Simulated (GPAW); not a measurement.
# A GW run on BeTe (F-43m) in GPAW, with inputs changed

A base run on BeTe (F-43m), then changed inputs.

Method: PBE and many-body steps on it, plane waves, in GPAW 26.7.0.

The database entry behind the starting cell differs from later determinations by our own check (an axis about 1.5 % short against later determinations), so it need not match the best structure at ambient conditions.

**1. The starting structure**

It takes space group F-43m (No. 216, cubic). Conventional cell: a = 5.540 Å, b = 5.540 Å, c = 5.540 Å, α = 90.00°, β = 90.00°, γ = 90.00°. Be has 4 Te at 2.40 Å nearest. Nearest to Te lie 4 Be at 2.40 Å. Farther neighbours and most contacts between anions are not listed.

Coordinates:

```cif
data_structure
_symmetry_space_group_name_H-M 'F-43m'
_symmetry_Int_Tables_number 216
_cell_length_a 5.5400
_cell_length_b 5.5400
_cell_length_c 5.5400
_cell_angle_alpha 90.000
_cell_angle_beta 90.000
_cell_angle_gamma 90.000
_cell_volume 170.03
loop_
_atom_site_label
_atom_site_type_symbol
_atom_site_symmetry_multiplicity
_atom_site_Wyckoff_symbol
_atom_site_fract_x
_atom_site_fract_y
_atom_site_fract_z
_atom_site_occupancy
Be1 Be 4 a 0.00000 0.00000 0.00000 1
Te1 Te 4 d 0.25000 0.25000 0.75000 1
```

The cell and positions come from the Crystallography Open Database and are kept as given unless a step says otherwise. Spin-orbit coupling is left out unless a step names it.

**2. Base**

This step: GPAW 26.7.0; G0W0 on PBE, plane waves, PAW.

G0W0 replaces the xc potential by the self-energy, built once from these orbitals. Only a window of levels is corrected, while the sums run over the empty bands that the input names.

Input file run.py:

```python
import json
import numpy as np
from gpaw.mpi import world
from gpaw.response.g0w0 import G0W0

gw = G0W0('full.gpw',
    filename='gw',
    kpts=[0, 5],
    bands=(2, 6),
    ecut=125,
    nbands=134,
    integrate_gamma='WS',
    ppa=True)
gw.calculate()
res = {mode: {k: v for k, v in r.items() if k != 'sigma_eskwn'}
       for mode, r in gw.all_results.items()}

if world.rank == 0:
    with open('result.json', 'w') as f:
        json.dump(res, f, default=lambda x: x.tolist())
```

Launch:

```bash
$ mpirun -n 4 gpaw python run.py
```

Numbers of over 12 decimals in the logs are rounded to 6 here.

Output:

```text
Using integrator: PointIntegrator
FrequencyGridDescriptor(from 0.000+0.000j to 0.000+27.211j eV, 2 points)
Nonperiodic BCs:  [False False False]
Using integrator: PointIntegrator
FrequencyGridDescriptor(from 0.000+0.000j to 0.000+27.211j eV, 2 points)
Nonperiodic BCs:  [False False False]
  ___  _ _ _
 |   || | | |
 | | || | | |
 |__ ||_____|
 |___|

BZ k-points: Symmetries present (total): 24

  [... matrices ...]
64 k-points: 4 x 4 x 4 Monkhorst-Pack grid + [1/8,1/8,1/8]
8 k-points in the irreducible part of the Brillouin zone
       k-points in crystal coordinates                weights
   0:     0.00000000    0.00000000    0.00000000          1/64
   1:     0.25000000    0.25000000    0.00000000          6/64
   2:     0.25000000    0.25000000    0.25000000          8/64
   3:     0.50000000    0.25000000   -0.25000000          6/64
   4:     0.50000000    0.25000000    0.25000000         12/64
   5:     0.50000000    0.50000000    0.00000000          3/64
   6:     0.50000000    0.50000000    0.25000000         24/64
   7:     0.50000000    0.50000000    0.50000000          4/64

Distributing spins, k-points and bands (1 x 2 x 4) over 4 processes
Number of blocks: 1

Quasi particle states:
k-points (IBZ indices): [0, 5]
Band range: (2, 6)
  [... matrices ...]
Computational parameters:
Plane wave cut-off: 125 eV
Number of bands: 134
Coulomb cutoff: None
Broadening: 0.1 eV

fxc modes: GW
Kernel: RPA
Using Godby-Needs plasmon-pole approximation:
  Fitting energy: i*E0, E0 = 1.000 Hartree
Summing all q:

Calculating screened Coulomb potential
No Coulomb truncation
FrequencyGridDescriptor(from 0.000+0.000j to 0.000+27.211j eV, 2 points)
Removing empty qpoint cache files...

Calculating chi0 body with:
    Ground state adapter containing:
    Number of spins: 1
    Number of kpoints: 64
    Number of irreducible kpoints: 8
    Number of completely occupied states: 4
    Number of partially occupied states: 4
    Occupied states memory: 0.84375 M / cpu

    Linear response parametrization:
    q_c: [0.0, 0.0, 0.0]
    Number of frequency points: 2
    Planewave cutoff: 125.0
    Number of bands: 134
    Number of planewaves: 137
    Broadening (eta): 1e-06
    comm.size: 4
    kncomm.size: 4
    blockcomm.size: 1

    Memory estimate of potentially large arrays:
        chi0_wGG: 0.572784 M / cpu
Integrating chi0 body.

Symmetries of q_c:
    Direct symmetries (Uq -> q): 24
    Indirect symmetries (TUq -> q): 24
In total 48 allowed symmetries.

  [... matrices ...]
8 groups of equivalent kpoints. 87.5% reduction.

Integral kind: response function
Integrating chi0 head and wings.

Symmetries of q_c:
    Direct symmetries (Uq -> q): 24
    Indirect symmetries (TUq -> q): 24
In total 48 allowed symmetries.

  [... matrices ...]
8 groups of equivalent kpoints. 87.5% reduction.

Integral kind: response function wings

Calculating chi0 body with:
    Ground state adapter containing:
    Number of spins: 1
    Number of kpoints: 64
    Number of irreducible kpoints: 8
    Number of completely occupied states: 4
    Number of partially occupied states: 4
    Occupied states memory: 0.84375 M / cpu

    Linear response parametrization:
[... the further q-points ...]

Results:
f:      Occupation numbers
eps:     KS-eigenvalues [eV]
vxc:     KS vxc [eV]
exx:     Exact exchange [eV]
sigma:   Self-energies [eV]
dsigma:  Self-energy derivatives
Z:       Renormalization factors
qp:      QP-energies [eV]

k-point 0 (0): (0.000, 0.000, 0.000)                GW
band       f     eps     vxc     exx   sigma  dsigma       Z      qp
                                                                   GW
   2   1.000   5.561 -14.534 -16.259   0.970  -0.248   0.802   4.956
   3   1.000   5.561 -14.534 -16.259   0.970  -0.248   0.802   4.956
   4   0.000   9.146 -10.888  -6.384  -4.091  -0.258   0.795   9.475
   5   0.000   9.146 -10.888  -6.384  -4.091  -0.258   0.795   9.475

k-point 1 (5): (0.500, 0.500, 0.000)                GW
band       f     eps     vxc     exx   sigma  dsigma       Z      qp
                                                                   GW
   2   1.000   2.726 -12.666 -15.505   1.807  -0.279   0.782   1.919
   3   1.000   2.726 -12.666 -15.505   1.807  -0.279   0.782   1.918
   4   0.000   7.420  -9.495  -5.605  -3.775  -0.231   0.813   7.513
   5   0.000   8.171 -10.359  -6.377  -3.871  -0.243   0.805   8.260
```

Run time: 27 s. Hardware: 4 MPI ranks of Arm Neoverse V1, shared host; peak memory 1 GiB; 1.8 min of CPU time.

Numbers from this step:

```yaml
g0w0_gap_on_the_points_computed: 2.557 eV
least_direct_g0w0_gap_on_the_computed_points: 4.519 eV
z_at_the_valence_top: 0.8015
z_at_the_conduction_bottom: 0.8126
starting_gap_on_the_mesh: 1.858 eV
k_of_the_valence_top: 0, 0, 0
k_of_the_conduction_bottom: 0.5, 0.5, 0
```

The gap on the mesh goes from 1.86 eV to 2.56 eV, a correction of +0.70 eV.

**3. Fit frequency of the plasmon pole**

Changes to run.py since step 2:

```diff
@@ -12,3 +12,4 @@
     integrate_gamma='WS',
-    ppa=True)
+    ppa=True,
+    E0=50.0)
 gw.calculate()
```

Launch:

```bash
$ mpirun -n 4 gpaw python run.py
```

Output:

```text
Using integrator: PointIntegrator
FrequencyGridDescriptor(from 0.000+0.000j to 0.000+50.000j eV, 2 points)
Nonperiodic BCs:  [False False False]
Using integrator: PointIntegrator
FrequencyGridDescriptor(from 0.000+0.000j to 0.000+50.000j eV, 2 points)
Nonperiodic BCs:  [False False False]
  ___  _ _ _
 |   || | | |
 | | || | | |
 |__ ||_____|
 |___|

BZ k-points: Symmetries present (total): 24

  [... matrices ...]
64 k-points: 4 x 4 x 4 Monkhorst-Pack grid + [1/8,1/8,1/8]
8 k-points in the irreducible part of the Brillouin zone
       k-points in crystal coordinates                weights
   0:     0.00000000    0.00000000    0.00000000          1/64
   1:     0.25000000    0.25000000    0.00000000          6/64
   2:     0.25000000    0.25000000    0.25000000          8/64
[...]
6:     0.50000000    0.50000000    0.25000000         24/64
   7:     0.50000000    0.50000000    0.50000000          4/64

Distributing spins, k-points and bands (1 x 2 x 4) over 4 processes
Number of blocks: 1

Quasi particle states:
k-points (IBZ indices): [0, 5]
Band range: (2, 6)
  [... matrices ...]
Computational parameters:
Plane wave cut-off: 125 eV
Number of bands: 134
Coulomb cutoff: None
Broadening: 0.1 eV

fxc modes: GW
Kernel: RPA
Using Godby-Needs plasmon-pole approximation:
  Fitting energy: i*E0, E0 = 1.837 Hartree
Summing all q:

Calculating screened Coulomb potential
No Coulomb truncation
FrequencyGridDescriptor(from 0.000+0.000j to 0.000+50.000j eV, 2 points)
Removing empty qpoint cache files...

Calculating chi0 body with:
    Ground state adapter containing:
    Number of spins: 1
    Number of kpoints: 64
    Number of irreducible kpoints: 8
    Number of completely occupied states: 4
    Number of partially occupied states: 4
[...]
Number of frequency points: 2
    Planewave cutoff: 125.0
    Number of bands: 134
    Number of planewaves: 137
    Broadening (eta): 1e-06
    comm.size: 4
    kncomm.size: 4
    blockcomm.size: 1

    Memory estimate of potentially large arrays:
        chi0_wGG: 0.572784 M / cpu
Integrating chi0 body.

Symmetries of q_c:
    Direct symmetries (Uq -> q): 24
    Indirect symmetries (TUq -> q): 24
In total 48 allowed symmetries.

  [... matrices ...]
8 groups of equivalent kpoints. 87.5% reduction.

Integral kind: response function
Integrating chi0 head and wings.

Symmetries of q_c:
    Direct symmetries (Uq -> q): 24
    Indirect symmetries (TUq -> q): 24
In total 48 allowed symmetries.

  [... matrices ...]
8 groups of equivalent kpoints. 87.5% reduction.

Integral kind: response function wings

Calculating chi0 body with:
    Ground state adapter containing:
    Number of spins: 1
    Number of kpoints: 64
    Number of irreducible kpoints: 8
    Number of completely occupied states: 4
    Number of partially occupied states: 4
    Occupied states memory: 0.84375 M / cpu

    Linear response parametrization:
[... the further q-points ...]

Results:
f:      Occupation numbers
eps:     KS-eigenvalues [eV]
vxc:     KS vxc [eV]
exx:     Exact exchange [eV]
sigma:   Self-energies [eV]
dsigma:  Self-energy derivatives
Z:       Renormalization factors
qp:      QP-energies [eV]

k-point 0 (0): (0.000, 0.000, 0.000)                GW
band       f     eps     vxc     exx   sigma  dsigma       Z      qp
                                                                   GW
   2   1.000   5.561 -14.534 -16.259   0.895  -0.241   0.806   4.893
   3   1.000   5.561 -14.534 -16.259   0.895  -0.241   0.806   4.892
   4   0.000   9.146 -10.888  -6.384  -4.166  -0.247   0.802   9.417
[...]
k-point 1 (5): (0.500, 0.500, 0.000)                GW
band       f     eps     vxc     exx   sigma  dsigma       Z      qp
                                                                   GW
[...]
4   0.000   7.420  -9.495  -5.605  -3.840  -0.224   0.817   7.461
   5   0.000   8.171 -10.359  -6.377  -3.937  -0.236   0.809   8.207
```

The job ended after 29 s (4 MPI ranks; peak memory 1 GiB).

This step gave:

```
G0W0 gap on the points computed              : 2.568 eV
least direct G0W0 gap on the computed points : 4.525 eV
Z at the valence top                         : 0.8060
Z at the conduction bottom                   : 0.8167
starting gap on the mesh                     : 1.858 eV
k of the valence top                         : 0, 0, 0
k of the conduction bottom                   : 0.5, 0.5, 0
```

Against G0W0 in GPAW (4×4×4 mesh, 134 bands, screening to 125 eV, Godby-Needs plasmon pole), the gap moves by +0.012 eV.

**4. Low response cutoff**

Changes to run.py since step 3:

```diff
@@ -9,7 +9,6 @@
     bands=(2, 6),
-    ecut=125,
+    ecut=20,
     nbands=134,
     integrate_gamma='WS',
-    ppa=True,
-    E0=50.0)
+    ppa=True)
 gw.calculate()
```

Launch:

```bash
$ mpirun -n 4 gpaw python run.py
```

Output:

```text
Using integrator: PointIntegrator
FrequencyGridDescriptor(from 0.000+0.000j to 0.000+27.211j eV, 2 points)
Nonperiodic BCs:  [False False False]
Using integrator: PointIntegrator
FrequencyGridDescriptor(from 0.000+0.000j to 0.000+27.211j eV, 2 points)
Nonperiodic BCs:  [False False False]
  ___  _ _ _
 |   || | | |
 | | || | | |
 |__ ||_____|
 |___|

BZ k-points: Symmetries present (total): 24

  [... matrices ...]
64 k-points: 4 x 4 x 4 Monkhorst-Pack grid + [1/8,1/8,1/8]
8 k-points in the irreducible part of the Brillouin zone
       k-points in crystal coordinates                weights
   0:     0.00000000    0.00000000    0.00000000          1/64
   1:     0.25000000    0.25000000    0.00000000          6/64
   2:     0.25000000    0.25000000    0.25000000          8/64
[...]
6:     0.50000000    0.50000000    0.25000000         24/64
   7:     0.50000000    0.50000000    0.50000000          4/64

Distributing spins, k-points and bands (1 x 2 x 4) over 4 processes
Number of blocks: 1

Quasi particle states:
k-points (IBZ indices): [0, 5]
Band range: (2, 6)
  [... matrices ...]
Computational parameters:
Plane wave cut-off: 20 eV
Number of bands: 134
Coulomb cutoff: None
Broadening: 0.1 eV

fxc modes: GW
Kernel: RPA
Using Godby-Needs plasmon-pole approximation:
  Fitting energy: i*E0, E0 = 1.000 Hartree
Summing all q:

Calculating screened Coulomb potential
No Coulomb truncation
FrequencyGridDescriptor(from 0.000+0.000j to 0.000+27.211j eV, 2 points)
Removing empty qpoint cache files...

Calculating chi0 body with:
    Ground state adapter containing:
    Number of spins: 1
    Number of kpoints: 64
    Number of irreducible kpoints: 8
    Number of completely occupied states: 4
    Number of partially occupied states: 4
[...]
Number of frequency points: 2
    Planewave cutoff: 20.0
    Number of bands: 134
    Number of planewaves: 15
    Broadening (eta): 1e-06
    comm.size: 4
    kncomm.size: 4
    blockcomm.size: 1

    Memory estimate of potentially large arrays:
        chi0_wGG: 0.00686646 M / cpu
Integrating chi0 body.

Symmetries of q_c:
    Direct symmetries (Uq -> q): 24
    Indirect symmetries (TUq -> q): 24
In total 48 allowed symmetries.

  [... matrices ...]
8 groups of equivalent kpoints. 87.5% reduction.

Integral kind: response function
Integrating chi0 head and wings.

Symmetries of q_c:
    Direct symmetries (Uq -> q): 24
    Indirect symmetries (TUq -> q): 24
In total 48 allowed symmetries.

  [... matrices ...]
8 groups of equivalent kpoints. 87.5% reduction.

Integral kind: response function wings

Calculating chi0 body with:
    Ground state adapter containing:
    Number of spins: 1
    Number of kpoints: 64
    Number of irreducible kpoints: 8
    Number of completely occupied states: 4
    Number of partially occupied states: 4
    Occupied states memory: 0.84375 M / cpu

    Linear response parametrization:
[... the further q-points ...]

Results:
f:      Occupation numbers
eps:     KS-eigenvalues [eV]
vxc:     KS vxc [eV]
exx:     Exact exchange [eV]
sigma:   Self-energies [eV]
dsigma:  Self-energy derivatives
Z:       Renormalization factors
qp:      QP-energies [eV]

k-point 0 (0): (0.000, 0.000, 0.000)                GW
band       f     eps     vxc     exx   sigma  dsigma       Z      qp
                                                                   GW
   2   1.000   5.561 -14.534 -16.259   1.846  -0.221   0.819   5.661
   3   1.000   5.561 -14.534 -16.259   1.846  -0.221   0.819   5.661
   4   0.000   9.146 -10.888  -6.384  -3.486  -0.235   0.810   9.971
[...]
k-point 1 (5): (0.500, 0.500, 0.000)                GW
band       f     eps     vxc     exx   sigma  dsigma       Z      qp
                                                                   GW
[...]
4   0.000   7.420  -9.495  -5.605  -3.467  -0.222   0.818   7.766
   5   0.000   8.171 -10.359  -6.377  -3.413  -0.228   0.814   8.634
```

Wall time 20 s (4 MPI ranks); peak memory 0.95 GiB; 80 s of CPU time.

This step gave:

```
G0W0 gap on the points computed              : 2.106 eV
least direct G0W0 gap on the computed points : 4.310 eV
Z at the valence top                         : 0.8193
Z at the conduction bottom                   : 0.8182
starting gap on the mesh                     : 1.858 eV
k of the valence top                         : 0, 0, 0
k of the conduction bottom                   : 0.5, 0.5, 0
```

**5. Fewer bands**

Changes to run.py since step 4:

```diff
@@ -9,4 +9,4 @@
     bands=(2, 6),
-    ecut=20,
-    nbands=134,
+    ecut=125,
+    nbands=14,
     integrate_gamma='WS',
```

Launch:

```bash
$ mpirun -n 4 gpaw python run.py
```

Output:

```text
Using integrator: PointIntegrator
FrequencyGridDescriptor(from 0.000+0.000j to 0.000+27.211j eV, 2 points)
Nonperiodic BCs:  [False False False]
Using integrator: PointIntegrator
FrequencyGridDescriptor(from 0.000+0.000j to 0.000+27.211j eV, 2 points)
Nonperiodic BCs:  [False False False]
  ___  _ _ _
 |   || | | |
 | | || | | |
 |__ ||_____|
 |___|

BZ k-points: Symmetries present (total): 24

  [... matrices ...]
64 k-points: 4 x 4 x 4 Monkhorst-Pack grid + [1/8,1/8,1/8]
8 k-points in the irreducible part of the Brillouin zone
       k-points in crystal coordinates                weights
   0:     0.00000000    0.00000000    0.00000000          1/64
   1:     0.25000000    0.25000000    0.00000000          6/64
   2:     0.25000000    0.25000000    0.25000000          8/64
[...]
6:     0.50000000    0.50000000    0.25000000         24/64
   7:     0.50000000    0.50000000    0.50000000          4/64

Distributing spins, k-points and bands (1 x 2 x 4) over 4 processes
Number of blocks: 1

Quasi particle states:
k-points (IBZ indices): [0, 5]
Band range: (2, 6)
  [... matrices ...]
Computational parameters:
Plane wave cut-off: 125 eV
Number of bands: 14
Coulomb cutoff: None
Broadening: 0.1 eV

fxc modes: GW
Kernel: RPA
Using Godby-Needs plasmon-pole approximation:
  Fitting energy: i*E0, E0 = 1.000 Hartree
Summing all q:

Calculating screened Coulomb potential
No Coulomb truncation
FrequencyGridDescriptor(from 0.000+0.000j to 0.000+27.211j eV, 2 points)
Removing empty qpoint cache files...

Calculating chi0 body with:
    Ground state adapter containing:
    Number of spins: 1
    Number of kpoints: 64
    Number of irreducible kpoints: 8
    Number of completely occupied states: 4
    Number of partially occupied states: 4
[...]
Number of frequency points: 2
    Planewave cutoff: 125.0
    Number of bands: 14
    Number of planewaves: 137
    Broadening (eta): 1e-06
    comm.size: 4
    kncomm.size: 4
    blockcomm.size: 1

    Memory estimate of potentially large arrays:
        chi0_wGG: 0.572784 M / cpu
Integrating chi0 body.

Symmetries of q_c:
    Direct symmetries (Uq -> q): 24
    Indirect symmetries (TUq -> q): 24
In total 48 allowed symmetries.

  [... matrices ...]
8 groups of equivalent kpoints. 87.5% reduction.

Integral kind: response function
Integrating chi0 head and wings.

Symmetries of q_c:
    Direct symmetries (Uq -> q): 24
    Indirect symmetries (TUq -> q): 24
In total 48 allowed symmetries.

  [... matrices ...]
8 groups of equivalent kpoints. 87.5% reduction.

Integral kind: response function wings

Calculating chi0 body with:
    Ground state adapter containing:
    Number of spins: 1
    Number of kpoints: 64
    Number of irreducible kpoints: 8
    Number of completely occupied states: 4
    Number of partially occupied states: 4
    Occupied states memory: 0.84375 M / cpu

    Linear response parametrization:
[... the further q-points ...]

Results:
f:      Occupation numbers
eps:     KS-eigenvalues [eV]
vxc:     KS vxc [eV]
exx:     Exact exchange [eV]
sigma:   Self-energies [eV]
dsigma:  Self-energy derivatives
Z:       Renormalization factors
qp:      QP-energies [eV]

k-point 0 (0): (0.000, 0.000, 0.000)                GW
band       f     eps     vxc     exx   sigma  dsigma       Z      qp
                                                                   GW
   2   1.000   5.561 -14.534 -16.259   2.138  -0.228   0.814   5.898
   3   1.000   5.561 -14.534 -16.259   2.138  -0.228   0.814   5.898
   4   0.000   9.146 -10.888  -6.384  -2.910  -0.237   0.809  10.435
[...]
k-point 1 (5): (0.500, 0.500, 0.000)                GW
band       f     eps     vxc     exx   sigma  dsigma       Z      qp
                                                                   GW
[...]
4   0.000   7.420  -9.495  -5.605  -2.856  -0.216   0.822   8.270
   5   0.000   8.171 -10.359  -6.377  -2.857  -0.228   0.815   9.087
```

Elapsed: 7.6 s, on 4 MPI ranks; peak memory 0.82 GiB; 30 s of CPU time.

Numbers from this step:

```
G0W0 gap on the points computed              : 2.372 eV
least direct G0W0 gap on the computed points : 4.537 eV
Z at the valence top                         : 0.8143
Z at the conduction bottom                   : 0.8221
starting gap on the mesh                     : 1.858 eV
k of the valence top                         : 0, 0, 0
k of the conduction bottom                   : 0.5, 0.5, 0
```

[end of part 1 of 2]

[Paths, hosts, dates, memory and timing lines, banners, echoed tables and standing remarks are left out of the program output.]

[Logs are printed without paths, hosts, clocks, repeated set-up lines and the standing remarks that a program may print on its own settings, such as how far it seeks lower states.]

[Runs of the session that timed out or met a known fault of the program may be left out.]

[Hosts, paths, dates, database ids (printed as entryN), source tags and the programs' standing remarks are cut or masked in the printed files.]
